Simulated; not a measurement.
## GdGe2Pd2: which magnetic order is lowest

Wanted: the moments of GdGe2Pd2 and the energy of each order that was tried.

Method: LDA with U = 6 eV on Gd f; plane-wave spin-polarised DFT, collinear, default PAW files, self-consistent single point.

## 1. Set-up

The structure is tetragonal, space group I4/mmm (No. 139). Conventional cell: a = 4.254 Å, b = 4.254 Å, c = 10.160 Å, α = 90.00°, β = 90.00°, γ = 90.00°. Nearest to Gd lie 8 Ge at 3.25 Å and 8 Pd at 3.31 Å. Ge has 1 Ge at 2.44 Å and 4 Pd at 2.50 Å and 4 Gd at 3.25 Å nearest. Nearest to Pd lie 4 Ge at 2.50 Å and 4 Pd at 3.01 Å and 4 Gd at 3.31 Å. Farther neighbours are not listed.

As a file:

```cif
data_structure
_symmetry_space_group_name_H-M 'P 1'
_symmetry_Int_Tables_number 1
_cell_length_a 5.9037
_cell_length_b 5.9037
_cell_length_c 5.9037
_cell_angle_alpha 137.763
_cell_angle_beta 137.763
_cell_angle_gamma 61.266
_cell_volume 91.94
loop_
_atom_site_label
_atom_site_type_symbol
_atom_site_fract_x
_atom_site_fract_y
_atom_site_fract_z
_atom_site_occupancy
Gd1 Gd 0.00000 0.00000 0.00000 1
Ge2 Ge 0.61991 0.61991 0.00000 1
Ge3 Ge 0.38009 0.38009 0.00000 1
Pd4 Pd 0.25000 0.75000 0.50000 1
Pd5 Pd 0.75000 0.25000 0.50000 1
```

## 2. Start 1: ferro +

The first start has every moment pointing the same way.

Contents of input.yaml:

```yaml
crystal:
  lattice:
    - [-2.12711654, 2.12711654, 5.07986169]
    - [2.12711654, -2.12711654, 5.07986169]
    - [2.12711654, 2.12711654, -5.07986169]
  atoms:
    - { symbol: Gd, position: [0.0, 0.0, 0.0], spin: 7.0 }
    - { symbol: Ge, position: [0.61991135, 0.61991135, 0.0] }
    - { symbol: Ge, position: [0.38008865, 0.38008865, 0.0] }
    - { symbol: Pd, position: [0.25, 0.75, 0.5] }
    - { symbol: Pd, position: [0.75, 0.25, 0.5] }
magnetization:
  spin_polarized: true
kpoints:
  mp_grid: { grid: [12, 12, 12] }
hamiltonian:
  xc: lda
  hubbard:
    sites: [{ species: Gd, l: f, u_eff: 6.0 }]
    projectors: ortho-atomic
scf:
  occupations: { method: fermi_dirac, width: 0.1 }
checkpoint:
  write: ground.run
  compress: false
  write_wavefunctions: false
  write_every: 100000
```

Command:

```sh
$ dft run input.yaml --threads 4 --pin off --max-ram 8192MiB --backend cpu --events-out ev --progress --plain --runs-dir out
```

Numbers of over 12 decimals in the logs are rounded to 6 here.

Output:

```text
Engine: dft, x86_64-unknown-linux-gnu
Pseudopotentials: kind: paw
Pseudopotential: Gd, paw, valence charge 18, recommended cutoff 420 eV (normal), Gd.paw
Pseudopotential: Ge, paw, valence charge 14, recommended cutoff 420 eV (normal), Ge.paw
Pseudopotential: Pd, paw, valence charge 18, recommended cutoff 420 eV (normal), Pd.paw
Functional definition: SPW92
  exchange = slater_x
  correlation = pw_c
Crystal: 5 atoms, lattice volume = 91.938 Å³
Basis set: ecut = 420 eV, 1761 PW (Γ)
Bands: 54, of which v1, the nominal top of the filled ones, is band 41 counted from 1 (40 counted from 0)
Symmetry: 16 space group operations
Space group: I4/mmm (ITA 139), of the structure as read, at distance tolerance 4.5e-5 Å
Magnetic group: BNS 139.531 (UNI 1191), of the structure as read, at distance tolerance 4.5e-5 Å
k-points: 163 of 1728
Non-local potential: Gd, projectors of the file, l = 0: 3, l = 1: 2, l = 2: 2, l = 3: 3
Non-local potential: Ge, projectors of the file, l = 0: 2, l = 1: 2, l = 2: 3, l = 3: 1
Non-local potential: Pd, projectors of the file, l = 0: 2, l = 1: 2, l = 2: 2, l = 3: 1
PAW form: soft (Blöchl's): semilocal exchange-correlation on the pseudo side does not see the compensation charge
PAW frozen core: Gd, regenerated for the run's functional, and the local potential with it (the file was generated under x = pbe(κ = 0.804, μ = 0.219515), c = pbe(β = 0.066725))
PAW frozen core: Ge, regenerated for the run's functional, and the local potential with it (the file was generated under x = pbe(κ = 0.804, μ = 0.219515), c = pbe(β = 0.066725))
PAW frozen core: Pd, regenerated for the run's functional, and the local potential with it (the file was generated under x = pbe(κ = 0.804, μ = 0.219515), c = pbe(β = 0.066725))
PAW one-centre angular grid: Gd, 590 points (default); XC on 64 Gauss nodes
PAW one-centre angular grid: Ge, 590 points (default); XC on 64 Gauss nodes
PAW one-centre angular grid: Pd, 590 points (default); XC on 64 Gauss nodes
Initial density: superposition of atomic densities (chi_scale 0.1, normalization cell, long waves kept (reshape's long-wave potential 0.00 eV rms))
Starting moments: Σ|m| = 7 μB on 1 of 5 sites
Initial wavefunctions: pseudopotential atomic-orbital guess
Functional: x = slater, c = lda
SCF iter   1: F=—  HF=-31269.042124 eV  |F-HF|=—  |Δ(HF+E_count)|=         —  Δρ=1.62e-1 (↑1.62e-1 ↓1.54e-1)  dr2=1.89e2  dr2_m=1.47e-1  M=7.613 μB ∫|m|=7.760 μB  β_m=0.30  ethr=3.10e-3  ⟨swp⟩=5.8  Hψ=58071  notcnv=0  defer=2
Mixer restart at iter 1: flushing history
preconditioner: auto → Kerker (q_TF=auto, 2.677 Å⁻¹)  [metal: Δε(μ)=0.001 eV  Ē_g=15.127 eV  σ=0.100 eV  W_gap=0.00  n_scr=32 (ndim 8)  ℏωp=31.0 eV  f_vac=0.000  D(μ)=6.79/eV (n_scr^D=76)]
spin=Collinear: Kerker preconditioning applied to the charge; magnetization (m = ρ↑ − ρ↓) channel mixes plain (no charge-response kernel on spin).
SCF iter   2: F=—  HF=-31251.249037 eV  |F-HF|=—  |Δ(HF+E_count)|=    1.78e1  Δρ=2.94e-2 (↑2.37e-2 ↓2.94e-2)  dr2=3.85e0  dr2_m=1.16e-1  M=7.096 μB ∫|m|=7.162 μB  β_m=0.31  ethr=3.10e-3  ⟨swp⟩=4.0  Hψ=46171  notcnv=0  defer=151
SCF iter   3: F=—  HF=-31250.993828 eV  |F-HF|=—  |Δ(HF+E_count)|=   2.55e-1  Δρ=2.18e-2 (↑1.72e-2 ↓2.18e-2)  dr2=1.24e0  dr2_m=1.04e-1  M=7.117 μB ∫|m|=7.177 μB  β_m=0.58  ethr=3.10e-3  ⟨swp⟩=2.3  Hψ=26521  notcnv=0  defer=444
SCF iter   4: F=—  HF=-31251.419377 eV  |F-HF|=—  |Δ(HF+E_count)|=   4.26e-1  Δρ=1.04e-2 (↑3.64e-3 ↓1.04e-2)  dr2=1.83e-1  dr2_m=1.46e-2  M=7.187 μB ∫|m|=7.246 μB  β_m=0.61  ethr=1.51e-3  ⟨swp⟩=2.2  Hψ=34118  notcnv=0  defer=450
SCF iter   5: F=—  HF=-31251.532384 eV  |F-HF|=—  |Δ(HF+E_count)|=   1.13e-1  Δρ=2.96e-3 (↑2.96e-3 ↓2.89e-3)  dr2=5.93e-2  dr2_m=2.41e-5  M=7.197 μB ∫|m|=7.258 μB  β_m=0.70  ethr=2.24e-4  ⟨swp⟩=2.5  Hψ=36134  notcnv=0  defer=509
SCF iter   6: F=—  HF=-31251.514529 eV  |F-HF|=—  |Δ(HF+E_count)|=   1.79e-2  Δρ=1.62e-3 (↑9.23e-4 ↓1.62e-3)  dr2=1.02e-2  dr2_m=1.91e-4  M=7.202 μB ∫|m|=7.264 μB  β_m=0.72  ethr=7.23e-5  ⟨swp⟩=2.1  Hψ=21611  notcnv=0  defer=512
SCF iter   7: F=—  HF=-31251.512318 eV  |F-HF|=—  |Δ(HF+E_count)|=   2.21e-3  Δρ=4.68e-4 (↑4.33e-4 ↓4.68e-4)  dr2=1.17e-3  dr2_m=8.12e-6  M=7.207 μB ∫|m|=7.269 μB  β_m=0.71  ethr=1.24e-5  ⟨swp⟩=2.0  Hψ=29994  notcnv=0  defer=512
SCF iter   8: F=—  HF=-31251.511688 eV  |F-HF|=—  |Δ(HF+E_count)|=   6.29e-4  Δρ=3.91e-4 (↑1.74e-4 ↓3.91e-4)  dr2=1.71e-4  dr2_m=1.73e-5  M=7.209 μB ∫|m|=7.271 μB  β_m=0.79  ethr=1.43e-6  ⟨swp⟩=2.0  Hψ=30011  notcnv=0  defer=501
SCF iter   9: F=—  HF=-31251.511820 eV  |F-HF|=—  |Δ(HF+E_count)|=   1.32e-4  Δρ=7.07e-5 (↑7.07e-5 ↓6.28e-5)  dr2=2.50e-5  dr2_m=2.92e-7  M=7.209 μB ∫|m|=7.271 μB  β_m=0.89  ethr=2.09e-7  ⟨swp⟩=2.0  Hψ=23992  notcnv=0  defer=501
SCF iter  10: F=—  HF=-31251.511823 eV  |F-HF|=—  |Δ(HF+E_count)|=   2.13e-6  Δρ=3.60e-5 (↑1.88e-5 ↓3.60e-5)  dr2=3.36e-6  dr2_m=2.56e-7  M=7.209 μB ∫|m|=7.272 μB  β_m=0.95  ethr=3.05e-8  ⟨swp⟩=2.0  Hψ=28966  notcnv=0  defer=501
SCF iter  11: F=—  HF=-31251.511823 eV  |F-HF|=—  |Δ(HF+E_count)|=   4.17e-7  Δρ=1.57e-5 (↑1.55e-5 ↓1.57e-5)  dr2=8.99e-7  dr2_m=2.60e-8  M=7.209 μB ∫|m|=7.272 μB  β_m=0.92  ethr=4.10e-9  ⟨swp⟩=2.0  Hψ=29078  notcnv=0  defer=501
SCF iter  12: F=—  HF=-31251.511823 eV  |F-HF|=—  |Δ(HF+E_count)|=   2.42e-8  Δρ=6.68e-6 (↑6.45e-6 ↓6.68e-6)  dr2=2.51e-7  dr2_m=1.37e-10  M=7.209 μB ∫|m|=7.272 μB  β_m=0.83  ethr=1.10e-9  ⟨swp⟩=2.0  Hψ=30385  notcnv=0  defer=501
SCF iter  13: F=-31251.511823 eV  HF=-31251.511823 eV  |F-HF|=1.57e-8  |Δ(HF+E_count)|=   3.86e-8  Δρ=1.75e-6 (↑1.65e-6 ↓1.75e-6)  dr2=2.00e-8  dr2_m=1.02e-11  M=7.209 μB ∫|m|=7.272 μB  ethr=1.22e-10  ⟨swp⟩=2.8  Hψ=35367  notcnv=0
SCF 1 converged in 13 iterations: F = -31251.511823 eV  dr2 = 2.00e-8
  greatest PAW one-centre occupation: 0.998 electrons in one spin orbital (limit 2), on the Ge atom at site 2 (counted from 0), in its partial waves of l = 2
SCF converged after 13 iterations
Magnetization: 7.2092 μB (44.6046 up, 37.3954 down)
Absolute magnetization: 7.2723 μB (∫|ρ↑−ρ↓|, with the PAW one-centre terms)
Spin contamination: 0.0696 ħ² per cell (⟨S²⟩ above its minimum at these occupations)
Per-site moments (μB) at R_I (Å): [(7.106606, 1.338778), (-0.00822235, 1.005070), (-0.00822235, 1.005070), (0.0046815, 1.033016), (0.0046815, 1.033016)]
Free energy (F): -31251.511823 eV
Harris-Foulkes:  -31251.511823 eV  (|F-HF|=1.57e-8)
Internal energy: -31251.426594 eV  (E = F + TS)
E sigma→0 (E₀):  -31251.469209 eV
Entropy (-TS):   -0.085229 eV (-17.046 meV/atom)
Fermi energy:    15.307385 eV
--- Per-component energies (eV) ---
  E_band       = -576.623564
  E_kinetic    = 1659.330077
  E_local      = -10459.503492  (includes V_loc(G=0)·N_el)
  E_nonlocal   = 1580.866590
  E_hartree    = 4440.751659
  E_xc         = -720.846882
  E_vxc        = -810.360441  (∫ρ·V_xc dr)
  E_hubbard    = 0.090632  (on-site DFT+U / exact-exchange correction)
  E_vhub       = -20.868455  (the Hubbard potential's part of the band-sum identity)
  E_paw        = -17374.111235  (= ΣΔE_a)
  E_vpaw       = -1407.598506  (= ΣTr[D̂ρ^β])
  E_aug_tail   = 0.000939  (compensation charges beyond the density's cutoff)
  E_ewald      = -10384.462034
  E_core_change = 6.457153  (= ΣΔE_core)
  E_smearing   = -0.085229  (= −TS)
  E_closure    = 0.000000  (closes the sum)
  Σ components = -31251.511823   (vs F -31251.511823, Δ=0.00e0)
Occupation matrices written to <dir>
```

It took 26 s on 4 threads of AMD EPYC 9R14 (Zen 4), shared host; peak memory 1.7 GiB; 73 s of CPU time.

Reading the cycles: dr2 is the Hartree energy of the density residual (eV), the measure of convergence; HF is the Harris–Foulkes estimate of the energy, which meets the free energy F at convergence.

Site moment by atom:

| atom | site moment (μB) |
| --- | --- |
| Gd1 | 7.11 |
| Ge2 | -0.01 |
| Ge3 | -0.01 |
| Pd4 | 0.00 |
| Pd5 | 0.00 |

The run ends ferromagnetic, with moments up to 7.11 μB.

## 3. Run 2 (antiferro q=(0,0,1/2) +−)

Wavevectors q are in fractions of the reciprocal vectors of the first cell as typed.

Opposed moments come next; the k mesh has the same density, so that energies compare.

The cell is doubled to 10 atoms to hold this order.

input.yaml, the sections that differ from step 2:

```yaml
crystal:
  lattice:
    - [-2.12711654, 2.12711654, 5.07986169]
    - [2.12711654, -2.12711654, 5.07986169]
    - [4.25423308, 4.25423308, -10.15972338]
  atoms:
    - { symbol: Gd, position: [0.0, 0.0, 0.0], spin: 7.0 }
    - { symbol: Gd, position: [0.0, 0.0, 0.5], spin: -7.0 }
    - { symbol: Ge, position: [0.61991135, 0.61991135, 0.0] }
    - { symbol: Ge, position: [0.61991135, 0.61991135, 0.5] }
    - { symbol: Ge, position: [0.38008865, 0.38008865, 0.0] }
    - { symbol: Ge, position: [0.38008865, 0.38008865, 0.5] }
    - { symbol: Pd, position: [0.25, 0.75, 0.25] }
    - { symbol: Pd, position: [0.25, 0.75, 0.75] }
    - { symbol: Pd, position: [0.75, 0.25, 0.25] }
    - { symbol: Pd, position: [0.75, 0.25, 0.75] }
kpoints:
  mp_grid: { grid: [12, 12, 6] }
# magnetization, hamiltonian, scf, checkpoint: as in step 2
```

Output:

```text
[...]
Crystal: 10 atoms, lattice volume = 183.876 Å³
Basis set: ecut = 420 eV, 3551 PW (Γ)
Bands: 107, of which v1, the nominal top of the filled ones, is band 82 counted from 1 (81 counted from 0)
Symmetry: 8 space group operations
[...]
k-points: 154 of 864
[...]
Starting moments: Σ|m| = 14 μB on 2 of 10 sites
Starting magnetic order: antiferromagnet; a translation exchanges its spin sublattices: spin-degenerate at every k-point
[...]
SCF iter   1: F=—  HF=-62538.101434 eV  |F-HF|=—  |Δ(HF+E_count)|=         —  Δρ=1.58e-1 (↑1.58e-1 ↓1.58e-1)  dr2=3.77e2  dr2_m=2.92e-1  M=0.000 μB ∫|m|=15.561 μB  β_m=0.30  ethr=3.10e-3  ⟨swp⟩=5.5  Hψ=53773  notcnv=0  defer=160
[...]
SCF iter  13: F=-62503.027579 eV  HF=-62503.027579 eV  |F-HF|=5.17e-8  |Δ(HF+E_count)|=   8.63e-8  Δρ=2.15e-6 (↑2.15e-6 ↓2.15e-6)  dr2=6.14e-8  dr2_m=2.87e-11  M=0.000 μB ∫|m|=14.551 μB  ethr=6.10e-11  ⟨swp⟩=1.9  Hψ=42634  notcnv=0
SCF 1 converged in 13 iterations: F = -62503.027579 eV  dr2 = 6.14e-8
[...]
SCF converged after 13 iterations
Magnetization: 0.0000 μB (82.0000 up, 82.0000 down)
Absolute magnetization: 14.5576 μB (∫|ρ↑−ρ↓|, with the PAW one-centre terms)
[...]
Per-site moments (μB) at R_I (Å): [(7.111430, 1.338778), (-7.111430, 1.338778), (-0.00111028, 1.005070), (0.00111028, 1.005070), (-0.00111028, 1.005070), (0.00111028, 1.005070), (-4.785105881719062e-17, 1.033016), (-1.2987945368728393e-16, 1.033016), (-7.118855235256204e-17, 1.033016), (-1.4894435918111072e-16, 1.033016)]
Free energy (F): -62503.027579 eV
[...]
Internal energy: -62502.856946 eV  (E = F + TS)
E sigma→0 (E₀):  -62502.942263 eV
Entropy (-TS):   -0.170633 eV (-17.063 meV/atom)
Fermi energy:    15.303598 eV
[...]
Occupation matrices written to <dir>
```

Elapsed: 61 s, on 4 threads; peak memory 4.5 GiB; 3.9 min of CPU time.

Site moment by atom:

| atom | site moment (μB) |
| --- | --- |
| Gd1 | 7.11 |
| Gd2 | -7.11 |
| Ge3 | 0.00 |
| Ge4 | 0.00 |
| Ge5 | 0.00 |
| Ge6 | 0.00 |
| Pd7 | 0.00 |
| Pd8 | 0.00 |
| Pd9 | 0.00 |
| Pd10 | 0.00 |

The run ends antiferromagnetic, with moments up to 7.11 μB, 0.393 meV an atom below the first run in free energy.

## 4. Run 3 (antiferro q=(1/2,1/2,1/2) +−)

The density is converged from the given moments; the state reached depends on that start.

The cell is doubled to 10 atoms to hold this order.

This run holds the same structure in another cell (a 5.904 → 11.807 Å, b 5.904 → 10.160 Å, c 11.807 → 4.254 Å, α 137.8 → 90.0°, β 137.8 → 68.9°, γ 61.3 → 30.6°).

input.yaml, the sections that differ from step 3:

```yaml
crystal:
  lattice:
    - [-4.25423308, 4.25423308, 10.15972338]
    - [0.0, 0.0, 10.15972338]
    - [0.0, 4.25423308, 0.0]
  atoms:
    - { symbol: Gd, position: [0.0, 0.0, 0.0], spin: 7.0 }
    - { symbol: Gd, position: [0.5, 0.0, 0.0], spin: -7.0 }
    - { symbol: Ge, position: [0.0, 0.61991135, 0.0] }
    - { symbol: Ge, position: [0.5, 0.61991135, 0.0] }
    - { symbol: Ge, position: [0.0, 0.38008865, 0.0] }
    - { symbol: Ge, position: [0.5, 0.38008865, 0.0] }
    - { symbol: Pd, position: [0.5, 0.75, 0.5] }
    - { symbol: Pd, position: [0.0, 0.75, 0.5] }
    - { symbol: Pd, position: [0.0, 0.25, 0.5] }
    - { symbol: Pd, position: [0.5, 0.25, 0.5] }
kpoints:
  mp_grid: { grid: [6, 12, 12] }
# magnetization, hamiltonian, scf, checkpoint: as in step 3
```

Output:

```text
[...]
Free energy (F): -62503.028648 eV
[...]
Internal energy: -62502.856169 eV  (E = F + TS)
E sigma→0 (E₀):  -62502.942409 eV
Entropy (-TS):   -0.172479 eV (-17.248 meV/atom)
Fermi energy:    15.301802 eV
[...]
Occupation matrices written to <dir>
[key lines of the parts left out:]
SCF converged after 13 iterations
Magnetization: 0.0000 μB (82.0000 up, 82.0000 down)
```

The job ended after 43 s (4 threads; peak memory 3.2 GiB).

Site moment by atom:

| atom | site moment (μB) |
| --- | --- |
| Gd1 | 7.11 |
| Gd2 | -7.11 |
| Ge3 | 0.01 |
| Ge4 | -0.01 |
| Ge5 | 0.01 |
| Ge6 | -0.01 |
| Pd7 | 0.00 |
| Pd8 | 0.00 |
| Pd9 | 0.00 |
| Pd10 | 0.00 |

The run ends antiferromagnetic, with moments up to 7.11 μB, 0.500 meV an atom below the first run in free energy.

## 5. Order 4, typed as antiferro q=(0,1/2,0) +−

The density is converged from the given moments; the state reached depends on that start.

The cell is doubled to 10 atoms to hold this order.

This run holds the same structure in another cell (a 11.807 → 5.904 Å, b 10.160 → 11.807 Å, c 4.254 → 5.904 Å, α 90.0 → 137.8°, β 68.9 → 137.8°, γ 30.6 → 61.3°).

input.yaml, the sections that differ from step 4:

```yaml
crystal:
  lattice:
    - [-2.12711654, 2.12711654, 5.07986169]
    - [4.25423308, -4.25423308, 10.15972338]
    - [2.12711654, 2.12711654, -5.07986169]
  atoms:
    - { symbol: Gd, position: [0.0, 0.0, 0.0], spin: 7.0 }
    - { symbol: Gd, position: [0.0, 0.5, 0.0], spin: -7.0 }
    - { symbol: Ge, position: [0.61991135, 0.309955675, 0.0] }
    - { symbol: Ge, position: [0.61991135, 0.809955675, 0.0] }
    - { symbol: Ge, position: [0.38008865, 0.190044325, 0.0] }
    - { symbol: Ge, position: [0.38008865, 0.690044325, 0.0] }
    - { symbol: Pd, position: [0.25, 0.375, 0.5] }
    - { symbol: Pd, position: [0.25, 0.875, 0.5] }
    - { symbol: Pd, position: [0.75, 0.125, 0.5] }
    - { symbol: Pd, position: [0.75, 0.625, 0.5] }
kpoints:
  mp_grid: { grid: [12, 6, 12] }
# magnetization, hamiltonian, scf, checkpoint: as in step 4
```

Output:

```text
[...]
Crystal: 10 atoms, lattice volume = 183.876 Å³
Basis set: ecut = 420 eV, 3561 PW (Γ)
Bands: 107, of which v1, the nominal top of the filled ones, is band 82 counted from 1 (81 counted from 0)
Symmetry: 4 space group operations
[...]
k-points: 242 of 864
[...]
Starting moments: Σ|m| = 14 μB on 2 of 10 sites
[...]
Free energy (F): -62503.034032 eV
[...]
Internal energy: -62502.863826 eV  (E = F + TS)
E sigma→0 (E₀):  -62502.948929 eV
Entropy (-TS):   -0.170205 eV (-17.021 meV/atom)
Fermi energy:    15.299234 eV
[...]
Occupation matrices written to <dir>
[key lines of the parts left out:]
SCF converged after 13 iterations
Magnetization: 0.0000 μB (82.0000 up, 82.0000 down)
```

Elapsed: 1.7 min, on 4 threads; peak memory 5.9 GiB.

The run ends antiferromagnetic, with moments up to 7.12 μB, 1.04 meV an atom below the first run in free energy.

## 6. Energies of the orders

Lowest of the starts tried; no proof of the ground state. Ranking, by row:

| typed order | final state | order kept | energy over the lowest (meV an atom) | energy (meV a magnetic atom) | largest moment (μB) | net moment (μB a cell) | atoms |
| --- | --- | --- | --- | --- | --- | --- | --- |
| antiferro q=(0,1/2,0) +- | antiferromagnetic | yes | 0 | 0 | 7.122 | 0 | 10 |
| antiferro q=(1/2,1/2,1/2) +- | antiferromagnetic | yes | 0.538 | 2.692 | 7.114 | 0 | 10 |
| antiferro q=(0,0,1/2) +- | antiferromagnetic | yes | 0.645 | 3.226 | 7.111 | 0 | 10 |
| ferro + | ferromagnetic | yes | 1.039 | 5.193 | 7.107 | 7.209 | 5 |

## 7. Outcome

```json
{
 "lowest state found": "antiferromagnetic (typed antiferro q=(0,1/2,0) +−)",
 "largest site moment in that state": "7.12 μB",
 "net moment a cell in that state": "0 μB",
 "next state": "antiferromagnetic, 2.69 meV a magnetic atom higher"
}
```

In words: Of the runs that finished, the antiferromagnetic state from the start «antiferro q=(0,1/2,0) +−» lies lowest, with moments up to 7.12 μB, 2.7 meV a magnetic atom below the next, another antiferromagnetic state. The moments on Gd change by no more than 1 % between the orders, so they keep their size. These are free energies at a smearing of 0.1 eV; extrapolated to zero width the step to the next state is 3.26 meV a magnetic atom.

Caveats: Only free energies at a smearing of 0.1 eV are compared; with states at the Fermi level the differences shift at zero width. Only 4 distinct end states were reached, which is no proof of the ground state: further patterns and wavevectors are not in the ranking. The cell is a computed entry of a database, at its computed volume; whether it is the phase that this substance takes at low temperature was not checked, so the results belong to this structure alone. The 4f shell is half filled, so it carries no orbital moment to first order.

[Logs and program files are shortened in this print: banners, set-up blocks, solver, clock and traceback lines can be left out without a mark of their own.]

[Logs are printed without paths, hosts, clocks, repeated set-up lines and the standing remarks that a program may print on its own settings, such as how far it seeks lower states.]

[Hosts, paths, dates, database ids (printed as entryN), source tags and the programs' standing remarks are cut or masked in the printed files.]

[Where a cell is said to come from a database of computed structures, the database is the Materials Project.]
